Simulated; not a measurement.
## C (Fd-3m): Fe_C, q = −1

Wanted: the geometry of Fe_C at charge −1 in C (Fd-3m), and the states that it brings. We take a cell of 128 host atoms with 1 C taken out and 1 Fe put in.

Method: plane-wave PAW DFT, PBEsol; relaxation and single points of a defect supercell at fixed charge in a uniform background.

## (1) The starting structure

The cell holds 128 atoms: 127 C and 1 Fe. Its edges and angles: a = 10.052 Å, b = 10.052 Å, c = 10.052 Å, α = 60.0°, β = 60.0°, γ = 60.0°. It derives from C (space group Fd-3m). Nearest the centre at fractional (0.500, 0.500, 0.500): Fe85 at 0.00 Å, C86 at 1.54 Å, C54 at 1.54 Å, C78 at 1.54 Å, C84 at 1.54 Å, C53 at 2.51 Å, C55 at 2.51 Å, C83 at 2.51 Å. The cell carries charge −1.

Screening for the image-charge correction: ε∞ = 5.87, ε0 = 5.87, from a response run on this crystal (DFPT, PBEsol) at that run's own cell.

The cell's shortest repeat is 10.1 Å.

The run is spin-polarised, with the moment locked to 1 μB.

## (2) Geometry, PBEsol

Random displacements of about 0.05 Å break the site symmetry at the start, so that the relaxation can reach a distorted minimum if there is one. Forces are taken at one point at (¼, ¼, ¼). The cell holds 1 electron more than the neutral one, with a uniform background that keeps it neutral on the whole. The electron count is odd, so at least one spin is unpaired; this run locks the moment at 1 μB.

Input file qm1_M1.relax/input.yaml:

```yaml
crystal:
  lattice:
    - [0.0, 1.77688093, 1.77688093]
    - [1.77688093, 0.0, 1.77688093]
    - [1.77688093, 1.77688093, 0.0]
  atoms:
    - { symbol: C, position: [0.0, 0.0, 0.0] }
    - { symbol: C, position: [0.25, 0.25, 0.25] }
  supercell: [4, 4, 4]
  defects: [{ substitution: { at: 84, symbol: Fe } }]
total_charge: -1
basis:
  ecutwfc: 420
  xc_grid: 2
hamiltonian:
  xc: pbesol
  pseudopotentials: { kind: paw, paw: { folder: soft_1 }, xc_functional: pbe }
kpoints:
  mp_grid: { grid: [1, 1, 1], shift: [0.25, 0.25, 0.25] }
magnetization:
  spin_polarized: true
  initial_magnetization: 1
  spin_locking: { lock_magnetization: hard }
scf:
  occupations: { method: fixed }
  max_iter: 80
output:
  forces: true
  charged_corrections: { epsilon: 5.87, static_epsilon: 5.87 }
relax:
  f_tol: 0.02
  max_steps: 80
  random_displacement: { amplitude: 0.05, seed: 3871 }
checkpoint:
  write: "../qm1_M1.relax.run"
  compress: false
  write_wavefunctions: true
  write_every: 100000
```

Launch:

```console
$ dft run input.yaml --threads 4 --pin off --max-ram 7536MiB --backend cpu --events-out ev --progress --plain --runs-dir out
```

Numbers of over 12 decimals in the logs are rounded to 6 here.

Output:

```text
[... repeated set-up lines and file paths are left out, and long positions are rounded to six places ...]
Engine: dft, x86_64-unknown-linux-gnu
Pseudopotentials: kind: paw
Pseudopotential: C, paw, valence charge 4, recommended cutoff 420 eV (normal), soft_1/C.paw
Pseudopotential: Fe, paw, valence charge 16, recommended cutoff 420 eV (normal), soft_1/Fe.paw
Functional definition: PBEsol
  exchange = pbesol_x
  correlation = pbesol_c
Crystal: 128 atoms, lattice volume = 718.100 Å³
Basis set: ecut = 420 eV, 14163 PW (Γ), exchange–correlation on 144×144×144 points (8 copies of the dense FFT grid, shifted against one another)
Bands: 391, of which v1, the nominal top of the filled ones, is band 263 counted from 1 (262 counted from 0)
Symmetry: 1 space group operations
k-points: 1
Non-local potential: C, projectors of the file, l = 0: 2, l = 1: 2, l = 2: 1
Non-local potential: Fe, projectors of the file, l = 0: 3, l = 1: 2, l = 2: 3, l = 3: 1
PAW form: soft (Blöchl's): semilocal exchange-correlation on the pseudo side does not see the compensation charge
PAW frozen core: C, regenerated for the run's functional, and the local potential with it (the file was generated under x = pbe(κ = 0.804, μ = 0.219515), c = pbe(β = 0.066725))
PAW frozen core: Fe, regenerated for the run's functional, and the local potential with it (the file was generated under x = pbe(κ = 0.804, μ = 0.219515), c = pbe(β = 0.066725))
PAW one-centre angular grid: C, 110 points (default); XC on 64 Gauss nodes
PAW one-centre angular grid: Fe, 590 points (default); XC on 64 Gauss nodes
Initial density: superposition of atomic densities (chi_scale 0.1, normalization cell, long waves kept (reshape's long-wave potential 0.36 eV rms))
Starting moments: Σ|m| = 1 μB on 128 of 128 sites
Initial wavefunctions: pseudopotential atomic-orbital guess
Functional: x = pbesol(κ = 0.804, μ = 0.123457), c = pbesol(β = 0.046)
SCF iter   1: F=—  HF=-35794.403749 eV  |F-HF|=—  |Δ(HF+E_count)|=         —  Δρ=8.72e-2 (↑8.72e-2 ↓8.43e-2)  dr2=2.51e2  dr2_m=6.64e-2  M=1.000 μB ∫|m|=1.001 μB  β_m=0.30  ethr=3.10e-3  ⟨swp⟩=5.0  Hψ=2628  notcnv=0  defer=252
preconditioner: auto → Resta (q_TF=auto, 2.590 Å⁻¹)  ε∞=4.4  [insulator: Δε(μ)=0.252 eV  Ē_g=17.105 eV  n_scr=180 (ndim 8)  ℏωp=31.5 eV  f_vac=0.000  ε∞_Penn≈4.4]
spin=Collinear: Resta preconditioning applied to the charge; magnetization (m = ρ↑ − ρ↓) channel mixes plain (no charge-response kernel on spin).
SCF iter   2: F=—  HF=-35762.269782 eV  |F-HF|=—  |Δ(HF+E_count)|=    3.21e1  Δρ=5.85e-2 (↑5.61e-2 ↓5.85e-2)  dr2=6.52e1  dr2_m=1.20e-1  M=1.000 μB ∫|m|=1.007 μB  β_m=0.35  ethr=3.10e-3  ⟨swp⟩=4.0  Hψ=1394  notcnv=0  defer=252
SCF iter   3: F=—  HF=-35748.972357 eV  |F-HF|=—  |Δ(HF+E_count)|=    1.33e1  Δρ=3.80e-2 (↑3.80e-2 ↓3.65e-2)  dr2=3.42e1  dr2_m=6.39e-2  M=1.000 μB ∫|m|=1.016 μB  β_m=0.50  ethr=3.10e-3  ⟨swp⟩=3.0  Hψ=1335  notcnv=0  defer=252
SCF iter   4: F=—  HF=-35737.937661 eV  |F-HF|=—  |Δ(HF+E_count)|=    1.10e1  Δρ=8.05e-3 (↑8.05e-3 ↓7.84e-3)  dr2=1.30e0  dr2_m=3.47e-3  M=1.000 μB ∫|m|=1.061 μB  β_m=0.49  ethr=3.10e-3  ⟨swp⟩=3.0  Hψ=1332  notcnv=0  defer=247
SCF iter   5: F=—  HF=-35737.857509 eV  |F-HF|=—  |Δ(HF+E_count)|=   8.02e-2  Δρ=3.21e-3 (↑3.21e-3 ↓2.96e-3)  dr2=1.44e-1  dr2_m=1.50e-3  M=1.000 μB ∫|m|=1.075 μB  β_m=0.75  ethr=2.47e-4  ⟨swp⟩=2.0  Hψ=1091  notcnv=0  defer=252
SCF iter   6: F=—  HF=-35737.931087 eV  |F-HF|=—  |Δ(HF+E_count)|=   7.36e-2  Δρ=3.92e-4 (↑3.56e-4 ↓3.92e-4)  dr2=3.19e-3  dr2_m=2.45e-5  M=1.000 μB ∫|m|=1.073 μB  β_m=0.72  ethr=2.74e-5  ⟨swp⟩=3.0  Hψ=1072  notcnv=0  defer=253
SCF iter   7: F=—  HF=-35737.931117 eV  |F-HF|=—  |Δ(HF+E_count)|=   3.03e-5  Δρ=2.92e-4 (↑2.92e-4 ↓2.69e-4)  dr2=1.67e-3  dr2_m=9.39e-6  M=1.000 μB ∫|m|=1.073 μB  β_m=0.86  ethr=6.08e-7  ⟨swp⟩=3.0  Hψ=1218  notcnv=0  defer=253
SCF iter   8: F=—  HF=-35737.931298 eV  |F-HF|=—  |Δ(HF+E_count)|=   1.81e-4  Δρ=1.65e-4 (↑1.65e-4 ↓1.62e-4)  dr2=6.56e-4  dr2_m=3.62e-7  M=1.000 μB ∫|m|=1.073 μB  β_m=0.77  ethr=3.18e-7  ⟨swp⟩=1.5  Hψ=687  notcnv=0  defer=253
SCF iter   9: F=—  HF=-35737.931227 eV  |F-HF|=—  |Δ(HF+E_count)|=   7.08e-5  Δρ=1.16e-5 (↑1.16e-5 ↓1.14e-5)  dr2=1.93e-6  dr2_m=1.16e-7  M=1.000 μB ∫|m|=1.073 μB  β_m=0.72  ethr=1.90e-9  ⟨swp⟩=3.0  Hψ=2483  notcnv=0
SCF iter  10: F=-35737.931227 eV  HF=-35737.931227 eV  |F-HF|=1.07e-7  |Δ(HF+E_count)|=   1.22e-7  Δρ=4.90e-6 (↑4.90e-6 ↓3.59e-6)  dr2=3.59e-7  dr2_m=1.32e-8  M=1.000 μB ∫|m|=1.073 μB  ethr=3.67e-10  ⟨swp⟩=3.0  Hψ=1840  notcnv=0
SCF 1 converged in 10 iterations: F = -35737.931227 eV  dr2 = 3.59e-7
  greatest PAW one-centre occupation: 1.004 electrons in one spin orbital (limit 2), on the Fe atom at site 84 (counted from 0), in its partial waves of l = 1
relax step   1: F+E_penalty+E_count = -35737.93122717 eV  Δ(F+E_penalty+E_count) = +0.000e0 eV  max|allowed force component| = 9.682e0 eV/Å  Δτ_max = 0.0000 Å  (10 SCF iters, dr2 threshold 1.00e-5 eV, accepted)
[... the SCF cycles and remarks between the steps are left out from here to the last step ...]
relax step   2: F+E_penalty+E_count = -35746.50910518 eV  Δ(F+E_penalty+E_count) = -8.578e0 eV  max|allowed force component| = 5.594e0 eV/Å  Δτ_max = 0.1063 Å  (7 SCF iters, dr2 threshold 1.00e-4 eV, accepted)
relax step   3: F+E_penalty+E_count = -35749.03316609 eV  Δ(F+E_penalty+E_count) = -2.524e0 eV  max|allowed force component| = 1.423e0 eV/Å  Δτ_max = 0.2000 Å  (7 SCF iters, dr2 threshold 1.00e-4 eV, accepted)
relax step   4: F+E_penalty+E_count = -35749.03955908 eV  Δ(F+E_penalty+E_count) = -6.393e-3 eV  max|allowed force component| = 1.275e0 eV/Å  Δτ_max = 0.1238 Å  (8 SCF iters, dr2 threshold 1.00e-4 eV, accepted)
relax step   5: F+E_penalty+E_count = -35749.12500959 eV  Δ(F+E_penalty+E_count) = -8.545e-2 eV  max|allowed force component| = 5.588e-1 eV/Å  Δτ_max = 0.0872 Å  (7 SCF iters, dr2 threshold 1.00e-4 eV, accepted)
relax step   6: F+E_penalty+E_count = -35749.16516930 eV  Δ(F+E_penalty+E_count) = -4.016e-2 eV  max|allowed force component| = 7.742e-2 eV/Å  Δτ_max = 0.0258 Å  (5 SCF iters, dr2 threshold 6.00e-5 eV, accepted)
relax step   7: F+E_penalty+E_count = -35749.16635685 eV  Δ(F+E_penalty+E_count) = -1.188e-3 eV  max|allowed force component| = 7.203e-2 eV/Å  Δτ_max = 0.0041 Å  (7 SCF iters, accepted)
relax step   8: F+E_penalty+E_count = -35749.15529800 eV  Δ(F+E_penalty+E_count) = +1.106e-2 eV  max|allowed force component| = 2.887e-1 eV/Å  Δτ_max = 0.0340 Å  (9 SCF iters, rejected (line search))
relax step   9: F+E_penalty+E_count = -35749.16695996 eV  Δ(F+E_penalty+E_count) = -6.031e-4 eV  max|allowed force component| = 2.622e-2 eV/Å  Δτ_max = 0.0086 Å  (9 SCF iters, accepted)
relax step  10: F+E_penalty+E_count = -35749.16703595 eV  Δ(F+E_penalty+E_count) = -7.598e-5 eV  max|allowed force component| = 2.896e-2 eV/Å  Δτ_max = 0.0019 Å  (7 SCF iters, accepted)
SCF iter   1: F=—  HF=-35749.167777 eV  |F-HF|=—  |Δ(HF+E_count)|=         —  Δρ=5.56e-5 (↑5.56e-5 ↓4.34e-5)  dr2=2.91e-5  dr2_m=4.47e-6  M=1.000 μB ∫|m|=1.117 μB  β_m=0.30  ethr=8.24e-8  ⟨swp⟩=5.0  Hψ=1465  notcnv=0  defer=243
SCF iter   2: F=—  HF=-35749.167069 eV  |F-HF|=—  |Δ(HF+E_count)|=   7.08e-4  Δρ=3.91e-5 (↑3.91e-5 ↓2.95e-5)  dr2=1.12e-5  dr2_m=2.33e-6  M=1.000 μB ∫|m|=1.117 μB  β_m=0.54  ethr=5.55e-9  ⟨swp⟩=2.0  Hψ=821  notcnv=0  defer=240
SCF iter   3: F=—  HF=-35749.167072 eV  |F-HF|=—  |Δ(HF+E_count)|=   2.74e-6  Δρ=3.88e-5 (↑3.65e-5 ↓3.88e-5)  dr2=3.81e-5  dr2_m=2.63e-7  M=1.000 μB ∫|m|=1.117 μB  β_m=0.39  ethr=2.14e-9  ⟨swp⟩=3.0  Hψ=1080  notcnv=0  defer=240  recentre
SCF iter   4: F=—  HF=-35749.167068 eV  |F-HF|=—  |Δ(HF+E_count)|=   3.86e-6  Δρ=6.78e-6 (↑6.78e-6 ↓4.62e-6)  dr2=4.25e-7  dr2_m=7.60e-8  M=1.000 μB ∫|m|=1.117 μB  β_m=0.50  ethr=2.14e-9  ⟨swp⟩=3.0  Hψ=1075  notcnv=0  defer=240
iter 5 did not close the SCF: its close was put off for a magnetic moment that had not settled (scf_convergence_deferred on its scf_iter line)
SCF iter   5: F=-35749.167068 eV  HF=-35749.167068 eV  |F-HF|=5.86e-9  |Δ(HF+E_count)|=   2.09e-8  Δρ=1.49e-6 (↑1.49e-6 ↓1.04e-6)  dr2=2.25e-8  dr2_m=3.97e-9  M=1.000 μB ∫|m|=1.117 μB  β_m=0.66  ethr=1.90e-11  ⟨swp⟩=2.5  Hψ=1882  notcnv=0
SCF iter   6: F=-35749.167068 eV  HF=-35749.167068 eV  |F-HF|=5.02e-10  |Δ(HF+E_count)|=   2.15e-9  Δρ=4.19e-7 (↑4.19e-7 ↓3.49e-7)  dr2=2.10e-9  dr2_m=3.29e-10  M=1.000 μB ∫|m|=1.117 μB  ethr=4.28e-12  ⟨swp⟩=1.0  Hψ=1858  notcnv=0
SCF 11 converged in 6 iterations: F = -35749.167068 eV  dr2 = 2.10e-9
relax step  11: F+E_penalty+E_count = -35749.16706820 eV  Δ(F+E_penalty+E_count) = -3.225e-5 eV  max|allowed force component| = 6.266e-3 eV/Å  Δτ_max = 0.0008 Å  (6 SCF iters, accepted)
NSCF: frozen V_eff on 1 k-points
the band table was solved once a step of the walk had ended and its energy, with any forces and stress, was formed, with the checks that follow a solve (3593 applications of the Hamiltonian). They found nothing against the state; [...]
SCF converged after 6 iterations
Stability checked in part: among states of this total moment the steps that led to this state did not find it unstable. No probe was made; neither looks for a lower state of another moment (fixed_total_moment; see scf.lower_state_search)
Magnetization: 1.0000 μB (263.0000 up, 262.0000 down)
Absolute magnetization: 1.1186 μB (∫|ρ↑−ρ↓|, with the PAW one-centre terms)
Spin contamination: 0.0031 ħ² per cell (⟨S²⟩ above its minimum at these occupations)
Per-site moments (μB) at R_I (Å): [(8.394523845842935e-5, 0.634568), (0.000193532, 0.634408), (0.000186921, 0.634393), [... 125 left out ...]
Free energy (F): -35749.167068 eV
Harris-Foulkes:  -35749.167068 eV  (|F-HF|=5.02e-10)
Internal energy: -35749.167068 eV  (E = F + TS)
E sigma→0 (E₀):  -35749.167068 eV
Fermi energy:    16.938100 (↑ 16.938100, ↓ 15.288586) eV
--- Per-component energies (eV) ---
  E_band       = 2113.087327
  E_kinetic    = 11845.138829
  E_local      = -10305.816830  (includes V_loc(G=0)·N_el)
  E_nonlocal   = 3224.922080
  E_hartree    = 3163.104692
  E_xc         = -6161.042550
  E_vxc        = -7640.204293  (∫ρ·V_xc dr)
  E_paw        = -13565.915959  (= ΣΔE_a)
  E_vpaw       = -1337.164242  (= ΣTr[D̂ρ^β])
  E_aug_tail   = 0.001545  (compensation charges beyond the density's cutoff)
  E_ewald      = -23952.417839
  E_core_change = 2.858964  (= ΣΔE_core)
  E_smearing   = -0.000000  (= −TS)
  E_closure    = -0.000000  (closes the sum)
  E_deformation_potential = -22.089130  (in the stress; not in F)
  Σ components = -35749.167068   (vs F -35749.167068, Δ=0.00e0)
--- Forces (eV/Å), atoms counted from 1 ---
  atom   1  C      0.00022485     0.00035971     0.00020929
  atom   2  C      0.00020812     0.00024258     0.00016387
  [... 50 atoms left out ...]
  atom  53  C      0.00100212     0.00003206     0.00012593
  atom  54  C     -0.00134433    -0.00255149     0.00135360
  atom  55  C      0.00035173     0.00154398     0.00031282
  [... 5 atoms left out ...]
  atom  61  C     -0.00035580     0.00003397    -0.00040189
  [... 16 atoms left out ...]
  atom  78  C      0.00136400     0.00397569     0.00409416
  atom  79  C     -0.00014673     0.00053480    -0.00081452
  [... 4 atoms left out ...]
  atom  84  C      0.00076481    -0.00115259     0.00060701
  atom  85  Fe     0.00379612    -0.00211169    -0.00626582
  atom  86  C     -0.00456182     0.00138733    -0.00047029
  atom  87  C      0.00117988    -0.00016465     0.00144130
  [... 41 atoms left out ...]
  max |Σ_I F_I| component: 1.42e-5 eV/Å
--- Charged-cell corrections in eV (Makov–Payne, q = -1.000 e, ε = 5.870) ---
  F (periodic)     = -35749.167068  (uncorrected; the corrections below are reported, never added to it)
  E_corr1          = +0.395605  (monopole, q²α_M/2εL)
  F Makov-Payne    = -35748.771463  (F + E_corr1; no measured alignment; for a localised charge, not one spread in a band: unchecked)
  no potential alignment in this run, which stands beside a crystal: run the host's input off dft write-host-input, and read the two finished runs by dft place-levels (neither reads a slab, a wire or a sheet, whose cell leaves a vacuum)
--- Band table (eV) ---
  k-point 0 ↑: bands = ["-70.4046", "-36.8419", "-36.7493", "-36.7481", [... 383 left out ...] "24.4939", "24.6424", "24.6424", "24.6622"]
  k-point 0 ↓: bands = ["-69.9106", "-36.3986", "-36.3976", "-36.0934", [... 383 left out ...] "24.5211", "24.6466", "24.6466", "24.6648"]
--- Relaxed structure (11 steps of the walk, 10 accepted, 0 SCFs on fresh bases) ---
  F+E_penalty+E_count = -35749.16706820 eV   max|allowed force component| = 6.266e-3 eV/Å
  atoms:
    - { symbol: C, position: [0.000109, -0.000534, 1.7110677622449313e-5] }
    - { symbol: C, position: [0.062687, 0.062041, 0.062593] }
    [... 50 atoms left out ...]
    - { symbol: C, position: [0.246410, 0.499924, 0.500481] }
    - { symbol: C, position: [0.293133, 0.567022, 0.567591] }
    - { symbol: C, position: [0.247552, 0.499728, 0.751449] }
    [... 5 atoms left out ...]
    - { symbol: C, position: [0.247553, 0.750893, 0.500285] }
    [... 16 atoms left out ...]
    - { symbol: C, position: [0.567669, 0.292428, 0.567573] }
    - { symbol: C, position: [0.500369, 0.246908, 0.751439] }
    [... 4 atoms left out ...]
    - { symbol: C, position: [0.567691, 0.567023, 0.292970] }
    - { symbol: Fe, position: [0.504197, 0.503461, 0.503994] }
    - { symbol: C, position: [0.574429, 0.573845, 0.574384] }
    - { symbol: C, position: [0.501527, 0.500895, 0.753462] }
    [... 41 atoms left out ...]
```

The job ended after 6.7 min (4 threads of Intel Xeon Platinum 8259CL at 2.50GHz (Skylake/Cascade Lake), shared host; peak memory 3.4 GiB; 25 min of CPU time).

Step by step:

| step | energy less that of the first step (eV) | largest force component (eV/Å) |
| --- | --- | --- |
| 1 | 0.0000 | 9.6818 |
| 2 | -8.5779 | 5.5943 |
| 3 | -11.1019 | 1.4230 |
| 4 | -11.1083 | 1.2748 |
| 5 | -11.1938 | 0.5588 |
| 6 | -11.2339 | 0.0774 |
| 7 | -11.2351 | 0.0720 |
| 8 | -11.2241 | 0.2887 |
| 9 | -11.2357 | 0.0262 |
| 10 | -11.2358 | 0.0290 |
| 11 | -11.2358 | 0.0063 |

Relaxation step 8 was tried and not accepted.

The atoms that moved most (Å, from the sites as typed, ahead of the random displacement, the mean shift of all atoms taken out):

| atom | dx | dy | dz | length |
| --- | --- | --- | --- | --- |
| C86 | 0.167 | 0.167 | 0.167 | 0.289 |
| C84 | -0.105 | -0.105 | 0.070 | 0.164 |
| C78 | -0.105 | 0.070 | -0.105 | 0.164 |
| C54 | 0.070 | -0.104 | -0.104 | 0.163 |
| Fe85 | 0.055 | 0.056 | 0.056 | 0.096 |
| C93 | 0.033 | 0.018 | 0.033 | 0.050 |
| C87 | 0.033 | 0.033 | 0.018 | 0.050 |
| C117 | 0.019 | 0.033 | 0.033 | 0.050 |

The largest force component ends at 0.0063 eV/Å, within the tolerance of 0.02 eV/Å. The energy fell by 11.24 eV, counted from the randomly displaced start.

Neighbours of Fe85 at the end:

| atom | distance (Å) |
| --- | --- |
| C86 | 1.732 |
| C84 | 1.736 |
| C78 | 1.736 |
| C54 | 1.736 |
| C117 | 2.481 |
| C93 | 2.481 |
| C87 | 2.482 |
| C115 | 2.535 |
| C109 | 2.535 |
| C91 | 2.535 |
| C79 | 2.535 |
| C61 | 2.536 |
| C55 | 2.536 |

(Continued in part 2 of 2.)

[Logs are printed without paths, hosts, clocks, repeated set-up lines and the standing remarks that a program may print on its own settings, such as how far it seeks lower states.]

[Hosts, paths, dates, database ids (printed as entryN), source tags and the programs' standing remarks are cut or masked in the printed files.]

[A defect's name tells the site on which it was built; relaxed atoms can leave that site.]

[For some hosts the program warned that the k-mesh of the response run may be too coarse for force constants and the static dielectric constant; such warnings are not shown here.]
